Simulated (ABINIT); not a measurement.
A series of runs on AlAs (F-43m).

```
Al As
1.0
     0.00000    2.83040    2.83040
     2.83040    0.00000    2.83040
     2.83040    2.83040    0.00000
Al As
1 1
Direct
  0.00000 0.00000 0.00000
  0.25000 0.25000 0.25000
```

The cell and positions come from the Crystallography Open Database and are kept as given unless a step says otherwise.

One G0W0 run on PBE (4×4×4 mesh, 169 bands, screening to 179.6 eV, Godby-Needs plasmon pole) corrected all points of the mesh. The rows give the lowest empty level at some of them and its correction, each set counted from its own valence top. Program: ABINIT 10.8.3.

```csv
k point,PBE level (eV),correction (eV)
"(0.500, 0.500, 0.000)",1.436,0.532
Γ,2.044,0.755
"(0.500, 0.250, 0.000)",2.564,0.613
"(-0.250, 0.250, 0.000)",3.402,0.688
"(-0.250, 0.500, 0.250)",4.331,0.659
```

Fit the values against the PBE level by a straight line and predict the withheld point, (0.500, 0.000, 0.000) (PBE level = 2.141). How good is the prediction?

Least squares: the means are x = 2.755 and y = 0.649 eV; Σ(x − x̄)(y − ȳ) = 0.1266 and Σ(x − x̄)² = 5.185, so the slope is 0.02442.

correction: 0.582 +0.0244 x eV, with an r.m.s. residual of 0.070 eV. It predicts 0.634 eV; the run gave 0.685 eV, a miss of +0.051 eV, 23 % of the range of the series. The form is too simple for this series.

A rigid shift has slope zero. Here the lowest empty band is stretched by 2.4 %, and over these points the correction spans 0.22 eV. The scatter about the line shows that the correction follows the character of each state, not its energy alone.

Limits: not at the basis limit; no spin-orbit coupling; coarse k mesh.

Wall times in the study that this comes from, which may hold more runs than are used here (ABINIT, PBE, AlAs, 2 atoms, cutoff 44 Ha), all on 8 MPI ranks of Arm Neoverse V1, shared host:

| run | k-mesh | bands | screening cutoff | frequencies | wall time |
| --- | --- | --- | --- | --- | --- |
| SCF | 6×6×6 | – | – | – | 8.7 s |
| states at fixed density | 4×4×4 | 177 | – | – | 59 s |
| screening | 4×4×4 | 169 | 6.6 Ha | plasmon pole | 32 s |
| G0W0 self-energy | 4×4×4 | 169 | 6.6 Ha | plasmon pole | 84 s |

Each time is that of one step. Some steps read the files of earlier runs, which need not all be listed here.

[Paths, hosts, dates, memory and timing lines, banners, echoed tables and standing remarks are left out of the program output.]

[Logs are printed without paths, hosts, clocks, repeated set-up lines and the standing remarks that a program may print on its own settings, such as how far it seeks lower states.]

[Runs of the session that timed out or met a known fault of the program may be left out.]

[Hosts, paths, dates, database ids (printed as entryN), source tags and the programs' standing remarks are cut or masked in the printed files.]

[G0W0 gaps are taken among the corrected bands and points alone; a level outside them can change the order at an edge.]

[Where the unnamed code stands beside ABINIT at settings called matched, ABINIT's density can come from a denser mesh and the files from another edition; pairs whose starting gaps differed by over 0.03 eV were left out, so agreement reads better than it is.]
